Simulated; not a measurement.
## Charge state 0 of Zn_Al-H in AlN (P6_3mc)

Aim: the structure, spin and electronic states of Zn_Al-H in AlN (P6_3mc) with charge 0. The model is a cell of 96 host atoms with 1 Zn put on a site of the host and 1 H added.

Program: an electronic-structure code. Level of theory: plane-wave PAW DFT, r2SCAN; relaxation and single points of a defect supercell. Results are calculated unless marked as measured.

This is a report of a sequence of runs, with most program output left out.

## Step 1: Starting point

The cell holds 97 atoms: 47 Al, 48 N, 1 Zn and 1 H. Cell: a = 10.762 Å, b = 10.762 Å, c = 9.957 Å, α = 90.0°, β = 90.0°, γ = 120.0°. It derives from AlN (space group P6_3mc). Nearest the centre at fractional (0.667, 0.667, 0.499): Zn77 at 0.00 Å, H97 at 0.86 Å, N82 at 1.89 Å, N84 at 1.89 Å, N83 at 1.89 Å, N92 at 1.90 Å, Al73 at 3.07 Å, Al85 at 3.07 Å.

The host's dielectric constants go in as inputs: (4.50, 4.50, 4.73) for the electrons alone, (8.21, 8.21, 9.77) with the ions, from a response run on this crystal (DFPT, PBEsol) at that run's own cell.

The cell's shortest repeat is 10.0 Å.

## Step 2: Relaxation, r2SCAN

Random displacements of about 0.05 Å break the site symmetry at the start, so that the relaxation can reach a distorted minimum if there is one. Forces are taken at the zone centre alone.

q0.relax_smeared/input.yaml reads:

```yaml
crystal:
  lattice:
    - [4.66011046, 2.69051603, 0.0]
    - [-4.66011046, 2.69051603, 0.0]
    - [0.0, 0.0, 4.97845463]
  atoms:
    - { symbol: Al, position: [0.0, 0.33333333, 0.49718242] }
    - { symbol: Al, position: [0.33333333, 0.0, 0.49718242] }
    - { symbol: Al, position: [0.66666667, 0.66666667, 0.49718242] }
    - { symbol: Al, position: [0.0, 0.66666667, 0.99718242] }
    - { symbol: Al, position: [0.33333333, 0.33333333, 0.99718242] }
    - { symbol: Al, position: [0.66666667, 0.0, 0.99718242] }
    - { symbol: "N", position: [0.0, 0.66666667, 0.37881758] }
    - { symbol: "N", position: [0.33333333, 0.33333333, 0.37881758] }
    - { symbol: "N", position: [0.66666667, 0.0, 0.37881758] }
    - { symbol: "N", position: [0.0, 0.33333333, 0.87881758] }
    - { symbol: "N", position: [0.33333333, 0.0, 0.87881758] }
    - { symbol: "N", position: [0.66666667, 0.66666667, 0.87881758] }
  supercell: [2, 2, 2]
  defects:
    - { substitution: { at: 76, symbol: Zn } }
    - { interstitial: { symbol: H, position: [0.590757, 0.666667, 0.471628] } }
basis:
  ecutwfc: 500
  xc_grid: 2
hamiltonian:
  xc: r2scan
kpoints:
  mp_grid: { grid: [1, 1, 1] }
scf:
  occupations: { method: fermi_dirac, width: 0.01 }
  max_iter: 80
output:
  forces: true
  charged_corrections:
    epsilon: [4.5, 4.5, 4.73]
    static_epsilon: [8.21, 8.21, 9.77]
    defect_position: [0.666667, 0.666667, 0.498591]
relax:
  f_tol: 0.01
  max_steps: 80
  random_displacement: { amplitude: 0.05, seed: 3123 }
checkpoint:
  write: "../q0.relax_smeared.run"
  compress: false
  write_wavefunctions: true
  write_every: 100000
```

Launch:

```console
$ dft run input.yaml --threads 4 --pin off --max-ram 8478MiB --backend cpu --events-out ev --progress --plain --runs-dir out
```

It took 3.5 min on 4 threads of Intel Xeon Platinum 8259CL at 2.50GHz (Skylake/Cascade Lake), shared host; peak memory 1.8 GiB.

Step by step:

```tsv
step	energy less that of the first step (eV)	largest force component (eV/Å)
1	0.0000	42.9675
2	-9.2663	16.3785
3	-12.8355	5.9979
4	-13.9471	1.0019
5	-14.0173	0.5936
6	-14.0435	0.0549
7	-14.0452	0.1416
8	-14.0509	0.3180
9	-14.0546	0.0143
10	-14.0546	0.0144
11	-14.0550	0.0176
12	-14.0557	0.0126
13	-14.0559	0.0156
14	-14.0560	0.0166
15	-14.0567	0.0175
16	-14.0547	0.1216
17	-14.0570	0.0084
18	-14.0571	0.0442
19	-14.0571	0.0133
20	-14.0571	0.0011
```

Relaxation step 16 was tried and not accepted.

The atoms that moved most (Å, from the sites as typed, ahead of the random displacement):

```tsv
atom	dx	dy	dz	length
Zn77	0.423	0.290	0.230	0.562
H97	-0.081	-0.340	-0.285	0.451
N82	-0.194	-0.141	-0.115	0.266
N92	0.011	0.011	0.190	0.190
N84	0.014	0.155	-0.042	0.162
Al73	-0.046	-0.025	-0.117	0.128
N83	0.100	-0.045	-0.032	0.114
Al30	-0.039	-0.086	0.011	0.095
```

The largest force component ends at 0.0011 eV/Å, within the tolerance of 0.01 eV/Å. The energy fell by 14.06 eV, counted from the randomly displaced start.

The atoms nearest to the centre after the run:

```tsv
atom	distance (Å)
Zn77	0.563
H97	1.219
N83	2.002
N84	2.049
N92	2.090
N82	2.150
Al74	3.067
N80	3.069
Al75	3.075
Al85	3.085
Al52	3.105
Al54	3.119
Al86	3.123
```

Neighbours of the added atoms: H97: N82 1.01, Zn77 1.78, Al73 2.21 Å.

## Step 3: Single point

This run also reports how far each state near the gap is spread.

q0.point/input.yaml reads:

```yaml
crystal:
  checkpoint: "../q0.relax_smeared.run"
  host: checkpoint
basis:
  ecutwfc: 500
  xc_grid: 2
hamiltonian:
  xc: r2scan
kpoints:
  mp_grid: { grid: [1, 1, 1] }
scf:
  occupations: { method: fermi_dirac, width: 0.01 }
  max_iter: 80
output:
  forces: true
  eigenvalues: true
  charged_corrections:
    epsilon: [4.5, 4.5, 4.73]
    static_epsilon: [8.21, 8.21, 9.77]
    defect_position: [0.666667, 0.666667, 0.498591]
  eigenstates: { localisation: true }
  populations: true
  band_densities: [{ bands: [v1, v1] }, { bands: [c1, c1] }]
  write_density: true
  write_potential: true
  volumetric_format: npy
checkpoint:
  read: "../q0.relax_smeared.run"
  write: "../q0.point.run"
  compress: false
  write_wavefunctions: false
  write_every: 100000
```

Run time: 11 s. Hardware: 4 threads; peak memory 1.6 GiB; 38 s of CPU time.

States next to the filling edge at the first k-point, on the run's own zero (eigenstates.tsv). The participation number counts the atoms that a state is spread over, of 97; bands count from 0.

```tsv
spin	band	energy (eV)	occupation	participation	largest share on	share
both	191	6.454	2.00	38.6	N55	0.06
both	192	6.640	2.00	41.7	N84	0.06
both	193	6.706	2.00	42.4	N92	0.09
both	194	6.795	2.00	48.7	N92	0.05
both	195	6.948	2.00	13.6	N84	0.17
both	196	7.111	2.00	24.0	N92	0.13
both	197	11.812	0.00	91.5	Zn77	0.02
both	198	12.465	0.00	27.4	Zn77	0.14
both	199	12.708	0.00	86.9	Al29	0.02
both	200	12.772	0.00	73.1	Al30	0.03
both	201	12.888	0.00	74.5	Zn77	0.04
```

Under r2SCAN at the zone centre alone, the highest filled state is spread over 24 of 97 atoms, and the lowest empty one, 4.70 eV above it, is spread over 91 of 97 atoms.

Löwdin populations of the atoms near the centre, and their excess over far atoms of the same element, which can also hold differences between inequivalent host sites (the log counts sites from 0):

```tsv
atom	distance from the centre (Å)	electrons	excess
Zn77	0.56	10.504	-
H97	1.22	0.794	-
N83	2.00	6.185	0.102
N84	2.05	6.190	0.107
N92	2.09	6.186	0.103
N82	2.15	5.963	-0.121
Al74	3.07	1.863	0.016
N80	3.07	6.082	-0.001
```

Smooth density of the highest filled band in the ac plane at fractional y = 0.667, through the centre, with atoms of Al and N and Zn and H within 0.45 Å of it.

Ten steps, logarithmic in the rise over the least value, from '0' (0.00 Å⁻³) to '9' (0.33 Å⁻³), each cell a mean:
```
631100000011246521000000001135
531100000001114642100010000013
542100000000124642111100000124
331100000000123321233211000113
111111110000011112466531100011
001123211000000013589742111100
001134210000110111379621011100
000124210000001112589731100000
001134211000001123578642110000
000122211000000112344421100000
111011110000111011215860000111
321100000001122110105982111123
521000000001134210002664211124
421000000000123210112443110013
531100000000124421111221100124
221000000000122210111110000112
111011100000011110111110000001
001112110000000001122110011110
001123100000000001133110011100
100112110000000000124210000001
000122210000000001134210000111
000111110000011110122110000000
111001100001122211011100000111
431100000011234421000000001124
```
Columns run along a (10.8 Å), rows up along c (10.0 Å). Atoms in or near the plane, at fractional coordinates: Al at (0.00, 0.25), Al at (0.17, 0.50), N at (0.17, 0.19), N at (0.00, 0.44), Al at (0.00, 0.75), Al at (0.17, 0.00), N at (0.17, 0.69), N at (0.00, 0.94), Al at (0.50, 0.24), Zn at (0.72, 0.52), N at (0.66, 0.19), N at (0.48, 0.43), Al at (0.50, 0.75), Al at (0.67, 0.00) and more.

Smooth density of the lowest empty band in the ac plane at fractional y = 0.667, through the centre, with atoms of Al and N and Zn and H within 0.45 Å of it.

Ten steps, logarithmic in the rise over the least value, from '0' (0.000 Å⁻³) to '9' (0.065 Å⁻³), each cell a mean:
```
752011223332136752112223332136
762122222332146762133333332146
531233323333124531234333333124
111222233343311112333334443311
122211123444331122222234444432
111133213344331111110113444331
110366521333322111477621333322
221467521232223321589731333222
321245312333333332256412333333
222111123333333344333323444332
112211234443321234555653444321
320111233443213314655763443213
752011223332148854665554432136
762123333332118973566554332146
531233333333204742455443332124
112223333444321112343333333211
122211133444432122211223443321
111133213444432121134212333321
110367522333321111467511333222
321467621333332221477521232223
331245312333333321244312333333
322111123343333322111123333333
112211234444321112221234443321
321111233443212321111233333213
```
Columns run along a (10.8 Å), rows up along c (10.0 Å). Atoms in or near the plane, at fractional coordinates: Al at (0.00, 0.25), Al at (0.17, 0.50), N at (0.17, 0.19), N at (0.00, 0.44), Al at (0.00, 0.75), Al at (0.17, 0.00), N at (0.17, 0.69), N at (0.00, 0.94), Al at (0.50, 0.24), Zn at (0.72, 0.52), N at (0.66, 0.19), N at (0.48, 0.43), Al at (0.50, 0.75), Al at (0.67, 0.00) and more.

Valence density in the ac plane at fractional y = 0.667, through the centre, with atoms of Al and N and Zn and H within 0.45 Å of it. It is the smooth field of the valence electrons, not physical close to the nuclei.

Ten steps, logarithmic in the rise over the least value, from '_' (0 e/Å³) to '@' (30 e/Å³), each cell a mean:
```
++==::..________________..--++++==::..________________..--==
++==--..________________..--++++==::..________________..--++
==--::..________________..::====--::__________________..::==
::....____________________..::::....____________________..::
________......____________________......::....______________
____..::----::..__________________..::====--::______________
____::--==++==::..________________::--++++==::..____________
____::--++++==::..________________..--==++==::..____________
____..::====--..__________________....----::..______________
______..::::....______________________..::----..____________
....__________________________________::++%%##--..________..
--::..__________________..::::::......::##@@%%==..____..::--
++==::..________________::======--::....--++==::______..--==
++==--..______________..::==++++==--..__......________..--++
==--::..________________::==++==--..__________________..::==
::....__________________..::--::..______________________..::
______........____________......______....__________________
____..::----::..__________________..::----::..______________
____::--==++==::..________________::--++++==::..____________
____::--++++==::..______________..::--++++==::..____________
____..::====--..__________________..::====--..______________
______..::::....____________________..::::....______________
....________________________......________________________..
--::..__________________..::----::..__________________..::::
```
Columns run along a (10.8 Å), rows up along c (10.0 Å). Atoms in or near the plane, at fractional coordinates: Al at (0.00, 0.25), Al at (0.17, 0.50), N at (0.17, 0.19), N at (0.00, 0.44), Al at (0.00, 0.75), Al at (0.17, 0.00), N at (0.17, 0.69), N at (0.00, 0.94), Al at (0.50, 0.24), Zn at (0.72, 0.52), N at (0.66, 0.19), N at (0.48, 0.43), Al at (0.50, 0.75), Al at (0.67, 0.00) and more.

## Step 4: A variation

The first relaxation is repeated from undisplaced atoms, with a change in its input.

q0.try0/input.yaml reads:

```yaml
crystal:
  lattice:
    - [4.66011046, 2.69051603, 0.0]
    - [-4.66011046, 2.69051603, 0.0]
    - [0.0, 0.0, 4.97845463]
  atoms:
    - { symbol: Al, position: [0.0, 0.33333333, 0.49718242] }
    - { symbol: Al, position: [0.33333333, 0.0, 0.49718242] }
    - { symbol: Al, position: [0.66666667, 0.66666667, 0.49718242] }
    - { symbol: Al, position: [0.0, 0.66666667, 0.99718242] }
    - { symbol: Al, position: [0.33333333, 0.33333333, 0.99718242] }
    - { symbol: Al, position: [0.66666667, 0.0, 0.99718242] }
    - { symbol: "N", position: [0.0, 0.66666667, 0.37881758] }
    - { symbol: "N", position: [0.33333333, 0.33333333, 0.37881758] }
    - { symbol: "N", position: [0.66666667, 0.0, 0.37881758] }
    - { symbol: "N", position: [0.0, 0.33333333, 0.87881758] }
    - { symbol: "N", position: [0.33333333, 0.0, 0.87881758] }
    - { symbol: "N", position: [0.66666667, 0.66666667, 0.87881758] }
  supercell: [2, 2, 2]
  defects:
    - { substitution: { at: 76, symbol: Zn } }
    - { interstitial: { symbol: H, position: [0.590757, 0.666667, 0.471628] } }
basis:
  ecutwfc: 500
  xc_grid: 2
hamiltonian:
  xc: r2scan
kpoints:
  mp_grid: { grid: [1, 1, 1] }
scf:
  occupations: { method: fermi_dirac, width: 0.01 }
  max_iter: 80
output:
  forces: true
  charged_corrections:
    epsilon: [4.5, 4.5, 4.73]
    static_epsilon: [8.21, 8.21, 9.77]
    defect_position: [0.666667, 0.666667, 0.498591]
relax:
  f_tol: 0.01
  max_steps: 40
  escape_saddle: false
```

It took 1.9 min on 4 threads; peak memory 1.7 GiB; 7 min of CPU time.

The change under test: symmetric start. Keys that steer the run, such as step limits, occupations and the start, can differ too, as the input shows.

Step by step:

```tsv
step	energy less that of the first step (eV)	largest force component (eV/Å)
1	0.0000	40.0088
2	-7.2696	15.5199
3	-9.8264	6.7208
4	-11.0427	1.9049
5	-11.2362	0.2544
6	-11.2514	0.4030
7	-11.2603	0.0342
8	-11.2611	0.0349
9	-11.2631	0.1138
10	-11.2642	0.0301
11	-11.2643	0.0043
```

The run keeps the 2 symmetry operations that it works with, so distortions that break them were not tested.

The atoms that moved most (Å):

```tsv
atom	dx	dy	dz	length
Zn77	0.466	0.269	0.236	0.587
H97	-0.206	-0.119	-0.263	0.355
N82	-0.221	-0.128	-0.117	0.281
N92	0.014	0.008	0.189	0.190
N84	0.015	0.134	-0.037	0.140
N83	0.124	-0.054	-0.037	0.140
Al73	-0.047	-0.027	-0.116	0.128
Al76	-0.067	0.013	0.009	0.069
```

With the change (symmetric start) the relaxation ends 0.002 eV above the first, level with it.

From the caveats of place-levels on the r2SCAN run of this state at the zone centre alone, each cut to its opening words:

- charge 0: its only k-point is the zone centre, where a defect's energies can be off by tenths of an eV or more
- charge 0: its displacements don't fall off away from the defect: farther atoms stand 0.011 Å off the host's places

The relaxation ends 116 meV an atom lower, with a largest force component of 0.0043 eV/Å.

## Step 5: Summary of results

```
charge                                                                 : 0
total moment                                                           : none, the run has no spin polarisation
energy gained in the first finished relaxation of this state as set up : 14.06 eV, from the start as set up
largest displacement from the places given at the start                : 0.56 Å
atoms nearest to the centre                                            : Zn 0.56, H 1.22, N 2.00, N 2.05, N 2.09, N 2.15 Å
highest filled state at the first k-point                              : spread over 24 of 97 atoms
lowest empty state at the first k-point                                : 4.70 eV above it, spread over 91 of 97 atoms
```

At charge 0 the cell relaxes by 14.06 eV from its start (a figure that depends in part on that start) in its first finished relaxation; after the last one (r2SCAN) atoms stand up to 0.56 Å from the places given at the start; at the first k-point the highest filled state is spread over 24 of 97 atoms and the lowest empty one lies 4.70 eV above it. place-levels (r2SCAN) holds charge 0 at 0 μB. The energy fell by 14.057 eV from the randomly displaced start; against the sites as typed, Zn77 ends farthest off, by 0.56 Å. With the change (symmetric start) the relaxation ends 0.002 eV above the first, level with it. What this leaves open: sampling at the zone centre alone can move energies of charged and open-shell states by tenths of an eV or more in cells of this size; r2SCAN makes the gap too small and tends to spread out bound carriers.

[Logs are printed without paths, hosts, clocks, repeated set-up lines and the standing remarks that a program may print on its own settings, such as how far it seeks lower states.]

[Hosts, paths, dates, database ids (printed as entryN), source tags and the programs' standing remarks are cut or masked in the printed files.]

[A defect's name tells the site on which it was built; relaxed atoms can leave that site.]

[For some hosts the program warned that the k-mesh of the response run may be too coarse for force constants and the static dielectric constant; such warnings are not shown here.]
